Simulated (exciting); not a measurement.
Consider TlF, space group P4/nmm.

```xyz
4
Lattice="3.7828 0.0000 0.0000 0.0000 3.7828 0.0000 0.0000 0.0000 6.1231" Properties=species:S:1:pos:R:3 pbc="T T T"
Tl    0.0000    1.8914    4.5685
Tl    1.8914    0.0000    1.5547
F     0.0000    1.8914    0.8732
F     1.8914    0.0000    5.2500
```

Absorber: atom 1, with 1 F at 2.43 Å and 4 F at 2.76 Å (5-fold, site symmetry 4mm). Method: exciting, all-electron LAPW+lo, LDA, exchange and screened direct term (singlet BSE), 4×4×2 shifted k points, 31 conduction bands, |G+q| up to 3 bohr⁻¹ (2 in the exchange term), full RPA screening with nempty = 59, Lorentzian half width 2.83 eV.

**Question.** Predict the Tl L₃ near-edge structure at this level.

Bound core exciton? Yes on this mesh: the first bright state (over 5 % of the brightest) lies at -1.29 eV from the Kohn–Sham onset. Maxima (height): 10.5 eV (1.00).

Energy from the Kohn–Sham onset, core level to the lowest empty state found on the meshes used; Im ε in relative units:

```csv
E (eV),Im ε
-11.5,0.04
-11.0,0.04
-10.5,0.05
-10.0,0.05
-9.5,0.05
-9.0,0.05
-8.5,0.06
-8.0,0.06
-7.5,0.07
-7.0,0.07
-6.5,0.08
-6.0,0.08
-5.5,0.09
-5.0,0.10
-4.5,0.11
-4.0,0.12
-3.5,0.13
-3.0,0.15
-2.5,0.17
-2.0,0.19
-1.5,0.21
-1.0,0.23
-0.5,0.26
0.0,0.28
0.5,0.30
1.0,0.32
1.5,0.35
2.0,0.37
2.5,0.40
3.0,0.43
3.5,0.46
4.0,0.50
4.5,0.54
5.0,0.60
5.5,0.66
6.0,0.73
6.5,0.80
7.0,0.86
7.5,0.90
8.0,0.94
8.5,0.96
9.0,0.98
9.5,0.99
10.0,1.00
10.5,1.00
11.0,1.00
11.5,0.99
12.0,0.97
12.5,0.95
13.0,0.93
13.5,0.91
14.0,0.88
14.5,0.86
15.0,0.83
15.5,0.81
16.0,0.79
16.5,0.77
17.0,0.76
17.5,0.75
18.0,0.74
18.5,0.73
19.0,0.72
19.5,0.70
20.0,0.67
20.5,0.65
```

A mesh of 32 points doesn't converge binding energies, and fine structure above the first lines is partly noise of the mesh. Exchange and the short-range direct term aren't converged in the kernel cutoff. The zero comes from the unshifted 4×4×3 ground-state mesh; it is exact only where the band minimum lies on that mesh. The conduction states carry no spin here, so the exchange coupling to the spinor core hole is only partly held. This core level is treated alone, with no coupling to its spin–orbit partner. The Kohn–Sham onset, 12524 eV, is no photon energy (tabulated edge of the element: 12658 eV): the scale needs a rigid shift. Bands and screening come from semilocal DFT, whose small gap overscreens. Vibrations and energy-dependent lifetimes are left out. The structure is a published determination, not relaxed.

Measured cost of this study's runs, whether or not they are used above (exciting, LDA, LAPW, TlF, 4 atoms), all on 2 MPI ranks of Arm Neoverse V1, shared host:

| run | k-mesh | empty bands | runs | wall time |
| --- | --- | --- | --- | --- |
| SCF | 4×4×3 | – | 2 | 38 to 45 s each |
| core-level BSE | 4×4×2 | 31 | 1 | 25 min |

Each time is that of one step. Some steps read the files of earlier runs, which need not all be listed here.

[Banner, clock and machine lines of the logs are left out without a mark of their own.]

[Logs are printed without paths, hosts, clocks, repeated set-up lines and the standing remarks that a program may print on its own settings, such as how far it seeks lower states.]

[Hosts, paths, dates, database ids (printed as entryN), source tags and the programs' standing remarks are cut or masked in the printed files.]
